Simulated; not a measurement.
## MgO (Periclase, Fm-3m): optical mode 1 T1u, singlet against strain, fitted and tested on a withheld row

The database entry behind the starting cell differs from later determinations by our own check (about 0.1 % long), so it need not match the best structure at ambient conditions.

System: MgO (Periclase, Fm-3m), 1 O and 1 Mg in the cell. From the study “MgO (Periclase, Fm-3m): modes against biaxial strain in the (111) plane”.

Method: DFT PBEsol, scalar-relativistic, plane waves, PAW; PAW set soft_1. Settings shared by all rows: cutoff 420 eV. These are harmonic frequencies at zero temperature: anharmonic shifts, linewidths and thermal expansion are left out. The PAW files were made for PBE; the program adapts parts of them to the functional of the run, but their partial waves stay those of PBE, an approximation that was not tested in this session. Only the zone centre was solved, so an instability at another wavevector cannot show here.

Without the LO-TO term; optical modes are counted from below at rest and tracked from member to member by their patterns, and modes that stay within 0.3 cm⁻¹ of each other stand once; labels, where given, are those at rest; the edges not held and the atoms are relaxed in each cell.

The table, with one value held back:

```csv
strain (%),"optical mode 1 T1u, singlet (cm⁻¹)"
-4,454.5
-3,437.1
-2,420.1
-1,403.4
0,387.2
1,371.2
2,?
3,340.4
4,325.5
```

Fit the rows given and predict the optical mode 1 T1u, singlet at strain = 2 %.

**Law.** A mode that keeps its pattern shifts smoothly with strain, linearly at first; a cubic holds the slope and its change. In symbols, ω = c0 + c1 x + c2 x² + c3 x³, x in %, with optical mode 1 T1u, singlet in cm⁻¹.

**Fit.** Least squares on 8 rows gives c0 = 387.152, c1 = -16.107, c2 = 0.1779 and c3 = -0.0011119.

```csv
strain (%),computed,fit,computed − fit
-4,454.5,454.50,0.00
-3,437.1,437.10,0.00
-2,420.1,420.09,0.01
-1,403.4,403.44,-0.04
0,387.2,387.15,0.05
1,371.2,371.22,-0.02
3,340.4,340.40,0.00
4,325.5,325.50,0.00
```

At zero strain the mode shifts by -16.1 cm⁻¹, or -4.16 %, for each percent of strain.

**Prediction.** At strain = 2 % the law predicts 355.64 cm⁻¹. The computed value is 355.6 cm⁻¹, within one unit of its last digit of the prediction. The row lies between fitted rows, so this is an interpolation. The miss is of the size of the rounding of the printed values.

Wall times in the study that this comes from, which may hold more runs than are used here (PBEsol, MgO, 2 atoms, cutoff 420 eV), all on 4 threads of Arm Neoverse V1, shared host:

| run | k-mesh | runs | wall time |
| --- | --- | --- | --- |
| cell relaxation | 10×10×10 | 1 | 1.4 s |
| cell relaxation | 12×12×12 | 9 | 0.98 to 5 s each |
| DFPT phonons | 12×12×12 | 9 | 4.6 to 12 s each |

[Logs are printed without paths, hosts, clocks, repeated set-up lines and the standing remarks that a program may print on its own settings, such as how far it seeks lower states.]

[Hosts, paths, dates, database ids (printed as entryN), source tags and the programs' standing remarks are cut or masked in the printed files.]
